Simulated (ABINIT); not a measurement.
## Zero-point renormalisation of the gap of SiC (scaled on purpose to 0.96 of the tabulated volume) by perturbation theory

How far do phonons shift the band edges of SiC (scaled on purpose to 0.96 of the tabulated volume), and how fast does the sum over wavevectors converge?

Main program and level: ABINIT 10.8.3; DFT PBE, scalar-relativistic, plane waves, PseudoDojo norm-conserving pseudopotentials.

This is a report of a sequence of runs, with most program output left out.

### Step 1. Starting point

Symmetry: F-43m, No. 216, cubic system. The conventional cell has a = 4.299 Å, b = 4.299 Å, c = 4.299 Å, α = 90.00°, β = 90.00°, γ = 90.00°. Nearest to Si lie 4 C at 1.86 Å. Nearest to C lie 4 Si at 1.86 Å. Farther neighbours are not listed.

### Step 2. Ground state

The ground state, with its potential written out for the Sternheimer part of the self-energy.

Input file gs.abi:

```
# ground state
tolvrs 1.0d-16
prtden 1
prtwf 1

# basis, mesh and filling
ecut 41.0
ngkpt 8 8 8
nshiftk 1
shiftk 0.0 0.0 0.0
istwfk *1
occopt 1
nband 4
nstep 100
diemac 9.0
prtebands 0
prtgsr 0

# cell and atoms
acell 3*1.0 Angstrom
rprim 
    -2.149550444 0.0 2.149550444
    0.0 2.149550444 2.149550444
    -2.149550444 2.149550444 0.0
ntypat 2
znucl 14 6
natom 2
typat 1 2
xred 
    0.0 0.0 0.0
    0.25 0.25 0.25
pp_dirpath "./pseudo"
pseudos "Si.upf, C.upf"

prtpot 1
```

Command:

```sh
OMP_NUM_THREADS=1 mpirun -n 5 abinit gs.abi > gs.log
```

Wall time 8.5 s (5 MPI ranks of Intel Xeon at 2.80GHz (Skylake/Cascade Lake), shared host); peak memory 0.08 GiB.

Numbers from this step:

| Item | Value |
| --- | --- |
| free energy | -279.4168 eV |
| volume per atom | 9.932 Å³ |
| pressure | 13.14 GPa |

The run ends at a pressure of 13.14 GPa.

### Step 3. Linear response on the coarse mesh

Phonons and first-order potentials on the 4×4×4 mesh, with the field response for the long-range dipole terms.

Input file dfpt.abi:

```
ndtset 9

# common to the responses
getwfk_filepath "gso_WFK"
nqpt 1
kptopt 3
rfphon 1
rfatpol 1 2
rfdir 1 1 1
tolvrs 1.0d-08
prtpot 1
prtwf 0
prepgkk 0

# d/dk
qpt1 0.0 0.0 0.0
kptopt1 2
rfphon1 0
rfelfd1 2
iscf1 -3
tolvrs1 0.0
tolwfr1 1.0d-18
prtwf1 1
prtpot1 0

# zone centre: displacements and field
qpt2 0.0 0.0 0.0
kptopt2 2
rfelfd2 3
getddk2 1

# the other wavevectors
qpt3 0.25 0.0 0.0
qpt4 0.5 0.0 0.0
qpt5 0.25 0.25 0.0
qpt6 0.5 0.25 0.0
qpt7 -0.25 0.25 0.0
qpt8 0.5 0.5 0.0
qpt9 -0.25 0.5 0.25
getwfq_filepath3 "gso_WFK"
getwfq_filepath4 "gso_WFK"
getwfq_filepath5 "gso_WFK"
getwfq_filepath6 "gso_WFK"
getwfq_filepath7 "gso_WFK"
getwfq_filepath8 "gso_WFK"
getwfq_filepath9 "gso_WFK"

# basis, mesh and filling
ecut 41.0
ngkpt 8 8 8
nshiftk 1
shiftk 0.0 0.0 0.0
istwfk *1
occopt 1
nband 4
nstep 100
diemac 9.0
prtebands 0
prtgsr 0

# cell and atoms
acell 3*1.0 Angstrom
rprim 
    -2.149550444 0.0 2.149550444
    0.0 2.149550444 2.149550444
    -2.149550444 2.149550444 0.0
ntypat 2
znucl 14 6
natom 2
typat 1 2
xred 
    0.0 0.0 0.0
    0.25 0.25 0.25
pp_dirpath "./pseudo"
pseudos "Si.upf, C.upf"
```

Command:

```sh
OMP_NUM_THREADS=1 mpirun -n 5 abinit dfpt.abi > dfpt.log
```

Run time: 29 min. Hardware: 5 MPI ranks; peak memory 0.14 GiB.

ε∞:

```
6.96 0.00 0.00
0.00 6.96 0.00
0.00 0.00 6.96
```

The ε∞ is isotropic, 6.96.

### Step 4. Bands for the sum, k-mesh 4×4×4

The sum over wavevectors needs wavefunctions at k + q, with a few empty bands.

Input file nscf4_14.abi:

```
# bands on the mesh of the sum
iscf -2
getden_filepath "gso_DEN"
tolwfr 1.0d-16
nbdbuf 4
prtwf 1

# basis, mesh and filling
ecut 41.0
ngkpt 4 4 4
nshiftk 1
shiftk 0.0 0.0 0.0
istwfk *1
occopt 1
nband 18
nstep 100
diemac 9.0
prtebands 0
prtgsr 0

# cell and atoms
acell 3*1.0 Angstrom
rprim 
    -2.149550444 0.0 2.149550444
    0.0 2.149550444 2.149550444
    -2.149550444 2.149550444 0.0
ntypat 2
znucl 14 6
natom 2
typat 1 2
xred 
    0.0 0.0 0.0
    0.25 0.25 0.25
pp_dirpath "./pseudo"
pseudos "Si.upf, C.upf"
```

Command:

```sh
OMP_NUM_THREADS=1 mpirun -n 5 abinit nscf4_14.abi > nscf4_14.log
```

It took 12 s on 5 MPI ranks; peak memory 0.07 GiB; 19 s of CPU time.

Numbers from this step:

| Quantity | Value |
| --- | --- |
| gap on the mesh of this run | 1.324 eV |

### Step 5. The electron–phonon self-energy, k-mesh 4×4×4, fine mesh 4×4×4

The Fan–Migdal and Debye–Waller terms at the band edges. High empty bands enter by the Sternheimer equation, and the divergence of polar coupling at the zone centre is integrated analytically.

Input file eph_q4.abi:

```
# electron-phonon self-energy
optdriver 7
eph_task 4
getddb_filepath "merged_DDB"
getdvdb_filepath "merged_DVDB"
getwfk_filepath "nscf4_14o_WFK"
getpot_filepath "gso_POT"
ddb_ngqpt 4 4 4
eph_ngqpt_fine 4 4 4
eph_stern 1
eph_intmeth 1
zcut 0.01 eV
tmesh 0.0 100.0 9
gw_qprange 0
symsigma 1
eph_frohl_ntheta 12
nfreqsp 241
freqspmax 2.4 eV
prtphdos 0
mixprec 1
boxcutmin 1.1
tolwfr 1.0d-14

# basis, mesh and filling
ecut 41.0
ngkpt 4 4 4
nshiftk 1
shiftk 0.0 0.0 0.0
istwfk *1
occopt 1
nband 14
nstep 100
diemac 9.0
prtebands 0
prtgsr 0

# cell and atoms
acell 3*1.0 Angstrom
rprim 
    -2.149550444 0.0 2.149550444
    0.0 2.149550444 2.149550444
    -2.149550444 2.149550444 0.0
ntypat 2
znucl 14 6
natom 2
typat 1 2
xred 
    0.0 0.0 0.0
    0.25 0.25 0.25
pp_dirpath "./pseudo"
pseudos "Si.upf, C.upf"
```

Input file mrgddb.in:

```
merged_DDB
merged
8
dfpto_DS2_DDB
dfpto_DS3_DDB
dfpto_DS4_DDB
dfpto_DS5_DDB
dfpto_DS6_DDB
dfpto_DS7_DDB
dfpto_DS8_DDB
dfpto_DS9_DDB
```

Input file mrgdv.in:

```
merged_DVDB
merged
28
dfpto_DS2_POT1
dfpto_DS2_POT4
dfpto_DS3_POT1
dfpto_DS3_POT2
dfpto_DS3_POT4
dfpto_DS3_POT5
dfpto_DS4_POT1
dfpto_DS4_POT2
dfpto_DS4_POT4
dfpto_DS4_POT5
dfpto_DS5_POT1
dfpto_DS5_POT4
dfpto_DS6_POT1
dfpto_DS6_POT2
dfpto_DS6_POT3
dfpto_DS6_POT4
dfpto_DS6_POT5
dfpto_DS6_POT6
dfpto_DS7_POT1
dfpto_DS7_POT3
dfpto_DS7_POT4
dfpto_DS7_POT6
dfpto_DS8_POT1
dfpto_DS8_POT4
dfpto_DS9_POT1
dfpto_DS9_POT2
dfpto_DS9_POT4
dfpto_DS9_POT5
```

Command:

```sh
OMP_NUM_THREADS=1 mpirun -n 5 abinit eph_q4.abi > eph_q4.log
```

Elapsed: 8.5 s, on 5 MPI ranks; peak memory 0.08 GiB.

Bands 1 to 4 are filled; E_QP and Z are left blank where the level sits near a pole and the linearised equation fails. Self energy, by row:

```csv
T (K),k1,k2,k3,band,E_KS (eV),E_QP (eV),E_QP - E_KS (eV),Re Sigma(E_KS) (eV),Im Sigma(E_KS) (eV),Z,Fan-Migdal (eV),Debye-Waller (eV)
0,0,0,0,2,7.245,7.361,0.117,0.144,-0.001,0.809,-1.242,1.386
0,0,0,0,3,7.245,7.361,0.117,0.144,-0.001,0.809,-1.242,1.386
0,0,0,0,4,7.245,7.361,0.117,0.144,-0.001,0.809,-1.242,1.386
0,0,0,0,5,13.95,-,-,-0.106,-0.015,-,-0.351,0.246
300,0,0,0,2,7.245,7.369,0.125,0.156,-0.001,0.798,-1.594,1.751
300,0,0,0,3,7.245,7.369,0.125,0.156,-0.001,0.798,-1.594,1.751
300,0,0,0,4,7.245,7.369,0.125,0.156,-0.001,0.798,-1.594,1.751
300,0,0,0,5,13.95,-,-,-0.135,-0.015,-,-0.446,0.311
600,0,0,0,2,7.245,7.39,0.145,0.194,-0.001,0.746,-2.449,2.643
600,0,0,0,3,7.245,7.39,0.145,0.194,-0.001,0.746,-2.449,2.643
600,0,0,0,4,7.245,7.39,0.145,0.194,-0.001,0.746,-2.449,2.643
600,0,0,0,5,13.95,-,-,-0.201,-0.017,-,-0.67,0.469
0,0.5,0.5,0,3,3.973,4.058,0.085,0.11,-0.003,0.769,-0.742,0.852
0,0.5,0.5,0,4,3.973,4.058,0.085,0.11,-0.003,0.769,-0.742,0.852
0,0.5,0.5,0,5,8.569,8.477,-0.092,-0.137,-0.005,0.676,-0.205,0.068
300,0.5,0.5,0,3,3.973,-,-,0.125,-0.018,-,-0.954,1.079
300,0.5,0.5,0,4,3.973,-,-,0.125,-0.018,-,-0.954,1.079
300,0.5,0.5,0,5,8.569,8.477,-0.092,-0.141,-0.005,0.654,-0.235,0.094
600,0.5,0.5,0,3,3.973,-,-,0.164,-0.074,-,-1.469,1.633
600,0.5,0.5,0,4,3.973,-,-,0.164,-0.074,-,-1.469,1.633
600,0.5,0.5,0,5,8.569,8.48,-0.089,-0.155,-0.008,0.573,-0.308,0.153
```

Non-adiabatic Allen-Heine-Cardona theory, fixed cell. The shift of the fundamental gap, on the mass shell by temperature:

| temperature (K) | shift of the fundamental gap, on the mass shell (meV) |
| --- | --- |
| 0 | -281 |
| 100 | -281 |
| 200 | -286 |
| 300 | -297 |
| 400 | -312 |
| 500 | -330 |
| 600 | -349 |
| 700 | -369 |
| 800 | -391 |

### Step 6. The electron–phonon self-energy, k-mesh 8×8×8, fine mesh 8×8×8

A denser mesh for the sum, with the potentials interpolated from the coarse one.

eph_q8.abi, as its differences from eph_q4.abi of step 5:

```diff
@@ -5,6 +5,6 @@
 getdvdb_filepath "merged_DVDB"
-getwfk_filepath "nscf4_14o_WFK"
+getwfk_filepath "nscf8_14o_WFK"
 getpot_filepath "gso_POT"
 ddb_ngqpt 4 4 4
-eph_ngqpt_fine 4 4 4
+eph_ngqpt_fine 8 8 8
 eph_stern 1
@@ -25,3 +25,3 @@
 ecut 41.0
-ngkpt 4 4 4
+ngkpt 8 8 8
 nshiftk 1
```

Command:

```sh
OMP_NUM_THREADS=1 mpirun -n 5 abinit eph_q8.abi > eph_q8.log
```

Wall time 15 s (5 MPI ranks); peak memory 0.11 GiB; 48 s of CPU time.

Bands 1 to 4 are filled; E_QP and Z are left blank where the level sits near a pole and the linearised equation fails. Self energy, by row:

| T (K) | k1 | k2 | k3 | band | E_KS (eV) | E_QP (eV) | E_QP - E_KS (eV) | Re Sigma(E_KS) (eV) | Im Sigma(E_KS) (eV) | Z | Fan-Migdal (eV) | Debye-Waller (eV) |
| --- | --- | --- | --- | --- | --- | --- | --- | --- | --- | --- | --- | --- |
| 0 | 0 | 0 | 0 | 2 | 7.245 | 7.35 | 0.105 | 0.122 | -0.001 | 0.865 | -1.29 | 1.411 |
| 0 | 0 | 0 | 0 | 3 | 7.245 | 7.35 | 0.105 | 0.122 | -0.001 | 0.865 | -1.29 | 1.411 |
| 0 | 0 | 0 | 0 | 4 | 7.245 | 7.35 | 0.105 | 0.122 | -0.001 | 0.865 | -1.29 | 1.411 |
| 0 | 0 | 0 | 0 | 5 | 13.95 | - | - | -0.148 | -0.044 | - | -0.399 | 0.25 |
| 300 | 0 | 0 | 0 | 2 | 7.245 | 7.359 | 0.115 | 0.139 | -0.002 | 0.827 | -1.709 | 1.847 |
| 300 | 0 | 0 | 0 | 3 | 7.245 | 7.359 | 0.115 | 0.139 | -0.002 | 0.827 | -1.709 | 1.847 |
| 300 | 0 | 0 | 0 | 4 | 7.245 | 7.359 | 0.115 | 0.139 | -0.002 | 0.827 | -1.709 | 1.847 |
| 300 | 0 | 0 | 0 | 5 | 13.95 | - | - | -0.189 | -0.055 | - | -0.517 | 0.328 |
| 600 | 0 | 0 | 0 | 2 | 7.245 | 7.375 | 0.13 | 0.191 | -0.005 | 0.681 | -2.64 | 2.831 |
| 600 | 0 | 0 | 0 | 3 | 7.245 | 7.375 | 0.13 | 0.191 | -0.005 | 0.681 | -2.64 | 2.831 |
| 600 | 0 | 0 | 0 | 4 | 7.245 | 7.375 | 0.13 | 0.191 | -0.005 | 0.681 | -2.64 | 2.831 |
| 600 | 0 | 0 | 0 | 5 | 13.95 | - | - | -0.292 | -0.091 | - | -0.794 | 0.502 |
| 0 | 0.5 | 0.5 | 0 | 3 | 3.973 | 3.992 | 0.019 | 0.035 | -0.031 | 0.533 | -0.833 | 0.868 |
| 0 | 0.5 | 0.5 | 0 | 4 | 3.973 | 3.992 | 0.019 | 0.035 | -0.031 | 0.533 | -0.833 | 0.868 |
| 0 | 0.5 | 0.5 | 0 | 5 | 8.569 | 8.498 | -0.071 | -0.077 | -0.001 | 0.917 | -0.147 | 0.07 |
| 300 | 0.5 | 0.5 | 0 | 3 | 3.973 | - | - | 0.038 | -0.042 | - | -1.101 | 1.139 |
| 300 | 0.5 | 0.5 | 0 | 4 | 3.973 | - | - | 0.038 | -0.042 | - | -1.101 | 1.139 |
| 300 | 0.5 | 0.5 | 0 | 5 | 8.569 | 8.493 | -0.075 | -0.083 | -0.001 | 0.907 | -0.184 | 0.101 |
| 600 | 0.5 | 0.5 | 0 | 3 | 3.973 | - | - | 0.054 | -0.077 | - | -1.696 | 1.75 |
| 600 | 0.5 | 0.5 | 0 | 4 | 3.973 | - | - | 0.054 | -0.077 | - | -1.696 | 1.75 |
| 600 | 0.5 | 0.5 | 0 | 5 | 8.569 | 8.48 | -0.089 | -0.102 | -0.001 | 0.872 | -0.267 | 0.165 |

Non-adiabatic Allen-Heine-Cardona theory, fixed cell. The shift of the fundamental gap, on the mass shell by temperature:

| temperature (K) | shift of the fundamental gap, on the mass shell (meV) |
| --- | --- |
| 0 | -199 |
| 100 | -200 |
| 200 | -207 |
| 300 | -222 |
| 400 | -242 |
| 500 | -266 |
| 600 | -293 |
| 700 | -323 |
| 800 | -353 |

On the mass shell the zero-point shift moves by +82 meV from the mesh before.

### Step 7. Self-energy, k-mesh 16×16×16, fine mesh 16×16×16

eph_q16.abi, as its differences from eph_q8.abi of step 6:

```diff
@@ -5,6 +5,6 @@
 getdvdb_filepath "merged_DVDB"
-getwfk_filepath "nscf8_14o_WFK"
+getwfk_filepath "nscf16_14o_WFK"
 getpot_filepath "gso_POT"
 ddb_ngqpt 4 4 4
-eph_ngqpt_fine 8 8 8
+eph_ngqpt_fine 16 16 16
 eph_stern 1
@@ -25,3 +25,3 @@
 ecut 41.0
-ngkpt 8 8 8
+ngkpt 16 16 16
 nshiftk 1
```

Command:

```sh
OMP_NUM_THREADS=1 mpirun -n 5 abinit eph_q16.abi > eph_q16.log
```

Run time: 30 s. Hardware: 5 MPI ranks; peak memory 0.15 GiB; 2.4 min of CPU time.

Bands 1 to 4 are filled; E_QP and Z are left blank where the level sits near a pole and the linearised equation fails. Self energy, by row:

```csv
T (K),k1,k2,k3,band,E_KS (eV),E_QP (eV),E_QP - E_KS (eV),Re Sigma(E_KS) (eV),Im Sigma(E_KS) (eV),Z,Fan-Migdal (eV),Debye-Waller (eV)
0,0,0,0,2,7.245,7.339,0.094,0.115,-0.002,0.821,-1.305,1.42
0,0,0,0,3,7.245,7.339,0.094,0.115,-0.002,0.821,-1.305,1.42
0,0,0,0,4,7.245,7.339,0.094,0.115,-0.002,0.821,-1.305,1.42
0,0,0,0,5,13.95,-,-,-0.146,-0.024,-,-0.398,0.252
300,0,0,0,2,7.245,7.361,0.117,0.133,-0.005,0.875,-1.775,1.908
300,0,0,0,3,7.245,7.361,0.117,0.133,-0.005,0.875,-1.775,1.908
300,0,0,0,4,7.245,7.361,0.117,0.133,-0.005,0.875,-1.775,1.908
300,0,0,0,5,13.95,-,-,-0.177,-0.048,-,-0.516,0.339
600,0,0,0,2,7.245,-,-,0.181,-0.014,-,-2.772,2.952
600,0,0,0,3,7.245,-,-,0.181,-0.014,-,-2.772,2.952
600,0,0,0,4,7.245,-,-,0.181,-0.014,-,-2.772,2.952
600,0,0,0,5,13.95,-,-,-0.261,-0.094,-,-0.784,0.524
0,0.5,0.5,0,3,3.973,3.982,0.009,0.013,-0.058,0.648,-0.86,0.873
0,0.5,0.5,0,4,3.973,3.982,0.009,0.013,-0.058,0.648,-0.86,0.873
0,0.5,0.5,0,5,8.569,8.51,-0.059,-0.062,-0.001,0.942,-0.132,0.07
300,0.5,0.5,0,3,3.973,3.983,0.01,0.015,-0.066,0.644,-1.162,1.177
300,0.5,0.5,0,4,3.973,3.983,0.01,0.015,-0.066,0.644,-1.162,1.177
300,0.5,0.5,0,5,8.569,8.504,-0.065,-0.069,-0.001,0.932,-0.174,0.104
600,0.5,0.5,0,3,3.973,3.985,0.012,0.021,-0.09,0.571,-1.804,1.825
600,0.5,0.5,0,4,3.973,3.985,0.012,0.021,-0.09,0.571,-1.804,1.825
600,0.5,0.5,0,5,8.569,8.486,-0.083,-0.092,-0.001,0.894,-0.265,0.172
```

Non-adiabatic Allen-Heine-Cardona theory, fixed cell. The shift of the fundamental gap, on the mass shell by temperature:

```
temperature (K)  shift of the fundamental gap, on the mass shell (meV)
              0                                                   -177
            100                                                   -178
            200                                                   -188
            300                                                   -202
            400                                                   -223
            500                                                   -247
            600                                                   -273
            700                                                   -301
            800                                                   -329
```

On the mass shell the zero-point shift moves by +22 meV from the mesh before.

### Step 8. Bands for the sum, k-mesh 24×24×24

Against step 4, at the same geometry, the k-mesh changes.

nscf24_14.abi, as its differences from nscf4_14.abi of step 4:

```diff
@@ -9,3 +9,3 @@
 ecut 41.0
-ngkpt 4 4 4
+ngkpt 24 24 24
 nshiftk 1
```

The mesh is denser.

Command:

```sh
OMP_NUM_THREADS=1 mpirun -n 5 abinit nscf24_14.abi > nscf24_14.log
```

Wall time 1.9 min (5 MPI ranks); peak memory 0.11 GiB; 9.5 min of CPU time.

### Step 9. Self-energy, k-mesh 24×24×24, fine mesh 24×24×24

eph_q24.abi, as its differences from eph_q16.abi of step 7:

```diff
@@ -5,6 +5,6 @@
 getdvdb_filepath "merged_DVDB"
-getwfk_filepath "nscf16_14o_WFK"
+getwfk_filepath "nscf24_14o_WFK"
 getpot_filepath "gso_POT"
 ddb_ngqpt 4 4 4
-eph_ngqpt_fine 16 16 16
+eph_ngqpt_fine 24 24 24
 eph_stern 1
@@ -25,3 +25,3 @@
 ecut 41.0
-ngkpt 16 16 16
+ngkpt 24 24 24
 nshiftk 1
```

Command:

```sh
OMP_NUM_THREADS=1 mpirun -n 5 abinit eph_q24.abi > eph_q24.log
```

It took 82 s on 5 MPI ranks; peak memory 0.25 GiB; 6.8 min of CPU time.

Bands 1 to 4 are filled. Self energy, by row:

```csv
T (K),k1,k2,k3,band,E_KS (eV),E_QP (eV),E_QP - E_KS (eV),Re Sigma(E_KS) (eV),Im Sigma(E_KS) (eV),Z,Fan-Migdal (eV),Debye-Waller (eV)
0,0,0,0,2,7.245,7.336,0.091,0.114,-0.003,0.8,-1.307,1.421
0,0,0,0,3,7.245,7.336,0.091,0.114,-0.003,0.8,-1.307,1.421
0,0,0,0,4,7.245,7.336,0.091,0.114,-0.003,0.8,-1.307,1.421
0,0,0,0,5,13.95,13.84,-0.108,-0.142,-0.052,0.757,-0.394,0.252
300,0,0,0,2,7.245,7.351,0.106,0.134,-0.006,0.792,-1.795,1.929
300,0,0,0,3,7.245,7.351,0.106,0.134,-0.006,0.792,-1.795,1.929
300,0,0,0,4,7.245,7.351,0.106,0.134,-0.006,0.792,-1.795,1.929
300,0,0,0,5,13.95,13.84,-0.115,-0.169,-0.07,0.68,-0.511,0.342
600,0,0,0,2,7.245,7.4,0.155,0.183,-0.019,0.847,-2.811,2.994
600,0,0,0,3,7.245,7.4,0.155,0.183,-0.019,0.847,-2.811,2.994
600,0,0,0,4,7.245,7.4,0.155,0.183,-0.019,0.847,-2.811,2.994
600,0,0,0,5,13.95,13.8,-0.146,-0.235,-0.116,0.62,-0.766,0.531
0,0.5,0.5,0,3,3.973,3.994,0.02,0.04,-0.072,0.512,-0.834,0.874
0,0.5,0.5,0,4,3.973,3.994,0.02,0.04,-0.072,0.512,-0.834,0.874
0,0.5,0.5,0,5,8.569,8.513,-0.056,-0.06,-0.001,0.928,-0.131,0.07
300,0.5,0.5,0,3,3.973,3.996,0.023,0.043,-0.087,0.529,-1.147,1.19
300,0.5,0.5,0,4,3.973,3.996,0.023,0.043,-0.087,0.529,-1.147,1.19
300,0.5,0.5,0,5,8.569,8.507,-0.062,-0.068,-0.001,0.907,-0.174,0.106
600,0.5,0.5,0,3,3.973,3.999,0.025,0.047,-0.127,0.535,-1.803,1.85
600,0.5,0.5,0,4,3.973,3.999,0.025,0.047,-0.127,0.535,-1.803,1.85
600,0.5,0.5,0,5,8.569,8.494,-0.075,-0.097,-0.006,0.776,-0.272,0.175
```

Non-adiabatic Allen-Heine-Cardona theory, fixed cell. Table of shift of the fundamental gap, on the mass shell by temperature:

```csv
temperature (K),"shift of the fundamental gap, on the mass shell (meV)"
0,-174
100,-177
200,-185
300,-202
400,-224
500,-251
600,-280
700,-312
800,-344
```

On the mass shell the zero-point shift moves by +3 meV from the mesh before.

[end of part 1 of 2]

[Launcher and loader lines and one remark on files are left out of these logs.]

[Logs are printed without paths, hosts, clocks, repeated set-up lines and the standing remarks that a program may print on its own settings, such as how far it seeks lower states.]

[Hosts, paths, dates, database ids (printed as entryN), source tags and the programs' standing remarks are cut or masked in the printed files.]
